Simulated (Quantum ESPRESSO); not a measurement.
# The valence band of MgSe as photoemission sees it, part 16 of 18

Wanted: projected DOS of MgSe, weighted into photoemission and X-ray emission spectra, at several levels of theory.

Quantum ESPRESSO 7.5; DFT, PBEsol, plane waves, ultrasoft GBRV pseudopotentials, scalar-relativistic (the session's first sound run).

So far. Step 6 (With spin–orbit coupling: self-consistent run): The run ends at a pressure of 0.06 GPa. Step 10 (Another volume: self-consistent run): The run ends at a pressure of 2.83 GPa.

The database entry behind the starting cell differs from later determinations by our own check (0.1 to 0.3 % short, probably kX units), so it need not match the best structure at ambient conditions.

### 17. Other settings: self-consistent run

Against step 2, at the same geometry, the occupations, the smearing width and the k-mesh change.

This step: DFT, PBEsol, plane waves, ultrasoft GBRV pseudopotentials, scalar-relativistic; changed: K_POINTS = [7, 7, 7], smearing = "mp", degauss = 0.01029 (Quantum ESPRESSO 7.5).

Other settings are tried.

The input, scf.in:

```
&control
  calculation = 'scf'
  prefix = 'pes'
  outdir = './tmp'
  pseudo_dir = './pp'
  tprnfor = .true.
  tstress = .true.
/
&system
  ibrav = 0
  nat = 2
  ntyp = 2
  ecutwfc = 40.0
  ecutrho = 200.0
  occupations = 'smearing'
  nbnd = 16
  smearing = 'mp'
  degauss = 0.01029
/
&electrons
  conv_thr = 1.2e-08
  mixing_beta = 0.5
  electron_maxstep = 120
/
ATOMIC_SPECIES
Se 78.9710 se_pbesol_v1.uspp.F.UPF
Mg 24.3050 mg_pbesol_v1.4.uspp.F.UPF
CELL_PARAMETERS angstrom
 0.000000000 2.725500000 2.725500000
 2.725500000 0.000000000 2.725500000
 2.725500000 2.725500000 0.000000000
ATOMIC_POSITIONS crystal
Se 0.500000000 0.500000000 0.500000000
Mg 0.000000000 0.000000000 0.000000000
K_POINTS automatic
7 7 7 0 0 0
```

Started as:

```bash
> OMP_NUM_THREADS=1 mpirun -n 4 pw.x -nk 4 -in scf.in > scf.out
```

What it wrote:

```text
[banner, memory and clock lines left out]
Program PWSCF v.7.5 starts

          URL

     Message from routine setup:
     using ibrav=0 with symmetry is DISCOURAGED, use correct ibrav instead

     G-vector sticks info

     bravais-lattice index     =            0
     lattice parameter (alat)  =       7.2838  a.u.
     unit-cell volume          =     273.2531 (a.u.)^3
     number of atoms/cell      =            2
     number of atomic types    =            2
     number of electrons       =        16.00
     number of Kohn-Sham states=           16
     kinetic-energy cutoff     =      40.0000  Ry
     charge density cutoff     =     200.0000  Ry
     scf convergence threshold =      1.2E-08
     mixing beta               =       0.5000
     number of iterations used =            8  plain     mixing
     Exchange-correlation= SLA  PW   PSX  PSC
                           (   1   4  10   8   0   0   0)

     celldm(1)=   7.283834  celldm(2)=   0.000000  celldm(3)=   0.000000
     celldm(4)=   0.000000  celldm(5)=   0.000000  celldm(6)=   0.000000

     crystal axes: (cart. coord. in units of alat)
               a(1) = (   0.000000   0.707107   0.707107 )
               a(2) = (   0.707107   0.000000   0.707107 )
               a(3) = (   0.707107   0.707107   0.000000 )

     reciprocal axes: (cart. coord. in units 2 pi/alat)
               b(1) = ( -0.707107  0.707107  0.707107 )
               b(2) = (  0.707107 -0.707107  0.707107 )
               b(3) = (  0.707107  0.707107 -0.707107 )

     PseudoPot. # 1 for Se read from file:
     ./pp/se_pbesol_v1.uspp.F.UPF
     Pseudo is Ultrasoft + core correction, Zval =  6.0
     Generated by new atomic code, or converted to UPF format
     Using radial grid of  877 points,  6 beta functions with:
                l(1) =   0
                l(2) =   0
                l(3) =   1
                l(4) =   1
                l(5) =   2
                l(6) =   2
     Q(r) pseudized with  8 coefficients,  rinner =    1.300   1.300   1.300
                                                       1.300   1.300

     PseudoPot. # 2 for Mg read from file:
     ./pp/mg_pbesol_v1.4.uspp.F.UPF
     Pseudo is Ultrasoft, Zval = 10.0
     Generated by new atomic code, or converted to UPF format
     Using radial grid of  821 points,  7 beta functions with:
                l(1) =   0
                l(2) =   0
                l(3) =   0
                l(4) =   1
                l(5) =   1
                l(6) =   2
                l(7) =   2
     Q(r) pseudized with  8 coefficients,  rinner =    1.200   1.200   1.200
                                                       1.200   1.200

     atomic species   valence    mass     pseudopotential
     Se                6.00    78.97100     Se( 1.00)
     Mg               10.00    24.30500     Mg( 1.00)

     48 Sym. Ops., with inversion, found

   Cartesian axes

     site n.     atom                  positions (alat units)
         1        Se     tau(   1) = (   0.7071068   0.7071068   0.7071068  )
         2        Mg     tau(   2) = (   0.0000000   0.0000000   0.0000000  )

     number of k points=    20  Methfessel-Paxton smearing, width (Ry)=  0.0103
                       cart. coord. in units 2pi/alat
        k(    1) = (   0.0000000   0.0000000   0.0000000), wk =   0.0058309
        k(    2) = (   0.1010153   0.1010153  -0.1010153), wk =   0.0466472
        k(    3) = (   0.2020305   0.2020305  -0.2020305), wk =   0.0466472
        k(    4) = (   0.3030458   0.3030458  -0.3030458), wk =   0.0466472
        k(    5) = (   0.2020305  -0.0000000   0.0000000), wk =   0.0349854
        k(    6) = (   0.3030458   0.1010153  -0.1010153), wk =   0.1399417
        k(    7) = (   0.4040610   0.2020305  -0.2020305), wk =   0.1399417
        k(    8) = (  -0.2020305  -0.4040610   0.4040610), wk =   0.1399417
        k(    9) = (  -0.1010153  -0.3030458   0.3030458), wk =   0.1399417
        k(   10) = (  -0.0000000  -0.2020305   0.2020305), wk =   0.0699708
        k(   11) = (   0.4040610  -0.0000000   0.0000000), wk =   0.0349854
        k(   12) = (   0.5050763   0.1010153  -0.1010153), wk =   0.1399417
        k(   13) = (  -0.1010153  -0.5050763   0.5050763), wk =   0.1399417
        k(   14) = (   0.0000000  -0.4040610   0.4040610), wk =   0.0699708
        k(   15) = (   0.6060915  -0.0000000   0.0000000), wk =   0.0349854
        k(   16) = (  -0.0000000  -0.6060915   0.6060915), wk =   0.0699708
        k(   17) = (   0.4040610   0.2020305   0.0000000), wk =   0.1399417
        k(   18) = (  -0.2020305  -0.4040610   0.6060915), wk =   0.2798834
        k(   19) = (  -0.1010153  -0.5050763   0.7071068), wk =   0.1399417
        k(   20) = (   0.0000000  -0.4040610   0.6060915), wk =   0.1399417

     Dense  grid:    13107 G-vectors     FFT dimensions: (  36,  36,  36)

     Smooth grid:     9377 G-vectors     FFT dimensions: (  30,  30,  30)

     Initial potential from superposition of free atoms

     starting charge      15.6997, renormalised to      16.0000
     Starting wfcs are    9 randomized atomic wfcs +    7 random wfcs

     per-process dynamical memory:    18.9 Mb

     Self-consistent Calculation

     iteration #  1     ecut=    40.00 Ry     beta= 0.50
     Davidson diagonalization with overlap
     ethr =  1.00E-02,  avg # of iterations =  6.5

     Threshold (ethr) on eigenvalues was too large:
     Diagonalizing with lowered threshold

     Davidson diagonalization with overlap
     ethr =  8.73E-04,  avg # of iterations =  1.0

     total energy              =    -168.58699356 Ry
     estimated scf accuracy    <       0.13976667 Ry

     iteration #  2     ecut=    40.00 Ry     beta= 0.50
     Davidson diagonalization with overlap
     ethr =  8.74E-04,  avg # of iterations =  1.8

     total energy              =    -168.60586822 Ry
     estimated scf accuracy    <       0.00733297 Ry

     iteration #  3     ecut=    40.00 Ry     beta= 0.50
     Davidson diagonalization with overlap
     ethr =  4.58E-05,  avg # of iterations =  4.4

     total energy              =    -168.60601078 Ry
     estimated scf accuracy    <       0.00100805 Ry

     iteration #  4     ecut=    40.00 Ry     beta= 0.50
     Davidson diagonalization with overlap
     ethr =  6.30E-06,  avg # of iterations =  3.3

     total energy              =    -168.60607365 Ry
     estimated scf accuracy    <       0.00002691 Ry

     iteration #  5     ecut=    40.00 Ry     beta= 0.50
     Davidson diagonalization with overlap
     ethr =  1.68E-07,  avg # of iterations =  4.4

     total energy              =    -168.60608802 Ry
     estimated scf accuracy    <       0.00000100 Ry

     iteration #  6     ecut=    40.00 Ry     beta= 0.50
     Davidson diagonalization with overlap
     ethr =  6.24E-09,  avg # of iterations =  3.2

     total energy              =    -168.60608846 Ry
     estimated scf accuracy    <       0.00000006 Ry

     iteration #  7     ecut=    40.00 Ry     beta= 0.50
     Davidson diagonalization with overlap
     ethr =  3.94E-10,  avg # of iterations =  2.6

     End of self-consistent calculation

          k = 0.0000 0.0000 0.0000 (  1211 PWs)   bands (ev):

   -68.8513 -35.8067 -35.8067 -35.8067  -6.8432   6.1313   6.1313   6.1313
     8.6286  13.4736  13.4736  13.4737  16.0965  16.0965  16.9189  17.3268

          k = 0.1010 0.1010-0.1010 (  1185 PWs)   bands (ev):

   -68.8513 -35.8074 -35.8068 -35.8068  -6.6695   4.6286   6.0008   6.0008
     9.7648  13.1386  13.7120  13.7120  14.9943  14.9943  16.7311  18.7892

          k = 0.2020 0.2020-0.2020 (  1164 PWs)   bands (ev):

   -68.8512 -35.8089 -35.8069 -35.8069  -6.2238   2.6210   5.7441   5.7441
    10.1158  12.9143  12.9143  14.2501  15.9127  16.1394  16.1395  22.5163

          k = 0.3030 0.3030-0.3030 (  1170 PWs)   bands (ev):

   -68.8512 -35.8101 -35.8071 -35.8071  -5.7845   1.3231   5.5657   5.5657
     9.8768  12.2673  12.2673  14.7777  16.9768  18.6247  18.6248  21.9029

          k = 0.2020-0.0000 0.0000 (  1179 PWs)   bands (ev):

   -68.8513 -35.8073 -35.8070 -35.8070  -6.6128   4.6825   5.6804   5.6804
    10.2806  12.2559  13.3508  14.3515  14.3515  16.4379  17.9946  17.9947

          k = 0.3030 0.1010-0.1010 (  1170 PWs)   bands (ev):

   -68.8512 -35.8084 -35.8072 -35.8071  -6.2589   3.1900   5.3414   5.3460
    10.7446  12.1547  12.5554  14.2684  15.7112  17.0663  17.7143  20.2815

          k = 0.4041 0.2020-0.2020 (  1167 PWs)   bands (ev):

   -68.8512 -35.8097 -35.8074 -35.8073  -5.8045   1.8032   4.8634   5.2120
    10.4740  11.7771  13.3062  14.2773  16.5603  18.4216  19.3965  21.7120

          k =-0.2020-0.4041 0.4041 (  1164 PWs)   bands (ev):

   -68.8511 -35.8100 -35.8076 -35.8072  -5.6386   1.3897   4.5286   5.3553
    10.5845  11.6515  12.7525  15.8227  16.9415  18.3855  18.4997  22.0067

          k =-0.1010-0.3030 0.3030 (  1161 PWs)   bands (ev):

[...]
k =-0.0000-0.2020 0.2020 (  1167 PWs)   bands (ev):

[...]
k = 0.4041-0.0000 0.0000 (  1182 PWs)   bands (ev):

[...]
k = 0.5051 0.1010-0.1010 (  1171 PWs)   bands (ev):

[...]
k =-0.1010-0.5051 0.5051 (  1166 PWs)   bands (ev):

[...]
k = 0.0000-0.4041 0.4041 (  1167 PWs)   bands (ev):

[...]
k = 0.6061-0.0000 0.0000 (  1170 PWs)   bands (ev):

[...]
k =-0.0000-0.6061 0.6061 (  1160 PWs)   bands (ev):

[...]
k = 0.4041 0.2020 0.0000 (  1169 PWs)   bands (ev):

   -68.8512 -35.8091 -35.8078 -35.8073  -5.8962   2.5088   4.2368   5.1799
    10.7332  12.0856  12.4549  14.7954  16.1604  19.5325  19.5437  20.1528

          k =-0.2020-0.4041 0.6061 (  1170 PWs)   bands (ev):

   -68.8511 -35.8096 -35.8082 -35.8075  -5.5570   1.9126   3.6622   4.7736
    10.7307  11.8112  13.6857  14.7875  17.3744  18.2445  19.9469  22.2615

          k =-0.1010-0.5051 0.7071 (  1169 PWs)   bands (ev):

   -68.8511 -35.8095 -35.8083 -35.8079  -5.4407   2.1480   3.6838   4.0253
     9.4611  11.4751  14.2514  16.3192  18.1497  19.5444  21.1623  22.7281

          k = 0.0000-0.4041 0.6061 (  1168 PWs)   bands (ev):

   -68.8511 -35.8091 -35.8089 -35.8078  -5.3861   2.6118   2.6350   4.1220
    10.2475  12.7974  13.8306  14.4549  17.8038  18.9203  21.9756  22.0167

     the Fermi energy is     7.3943 ev

!    total energy              =    -168.60608847 Ry
     estimated scf accuracy    <          3.3E-10 Ry
     smearing contrib. (-TS)   =       0.00000000 Ry
     internal energy E=F+TS    =    -168.60608847 Ry

     The total energy is F=E-TS. E is the sum of the following terms:
     one-electron contribution =    -101.59733834 Ry
     hartree contribution      =      52.37476838 Ry
     xc contribution           =     -46.15599465 Ry
     ewald contribution        =     -73.22752385 Ry

     convergence has been achieved in   7 iterations

     Forces acting on atoms (cartesian axes, Ry/au):

     atom    1 type  1   force =     0.00000000    0.00000000    0.00000000
     atom    2 type  2   force =     0.00000000    0.00000000    0.00000000

     Total force =     0.000000     Total SCF correction =     0.000000

     Computing stress (Cartesian axis) and pressure

          total   stress  (Ry/bohr**3)                   (kbar)     P=       -0.35
  -0.00000235   0.00000000  -0.00000000           -0.35        0.00       -0.00
   0.00000000  -0.00000235   0.00000000            0.00       -0.35        0.00
   0.00000000   0.00000000  -0.00000235            0.00        0.00       -0.35

     XML data file, charge density, pseudopotentials, collected wavefunctions

                                        0.00s GPU  (     183 calls)
```

Run time: 2.5 s. Hardware: 4 MPI ranks of Arm Neoverse V2, shared host; 9.7 s of CPU time.

Residual by cycle:

cycle, log10 residual and a bar from the least value:
```
        1        0.3 ##############################
        2       -1.0 ##########################
        3       -1.9 #######################
        4       -3.4 #################
        5       -4.9 ############
        6       -6.1 ########
        7       -8.3
```

The run finished with changed settings (K_POINTS = [7, 7, 7], smearing = "mp" and degauss = 0.01029); it serves as a test.

(Part 16 of 18 ends here.)

[Logs are printed without paths, hosts, clocks, repeated set-up lines and the standing remarks that a program may print on its own settings, such as how far it seeks lower states.]

[Hosts, paths, dates, database ids (printed as entryN), source tags and the programs' standing remarks are cut or masked in the printed files.]

[Maps of the electrostatic potential energy from the unnamed code leave out the sawtooth potential of an applied field or a dipole correction, so their vacuum need not be flat; work functions include it.]

[Peak lists hold at most the 14 tallest peaks of each spectrum; further lines can be left out.]
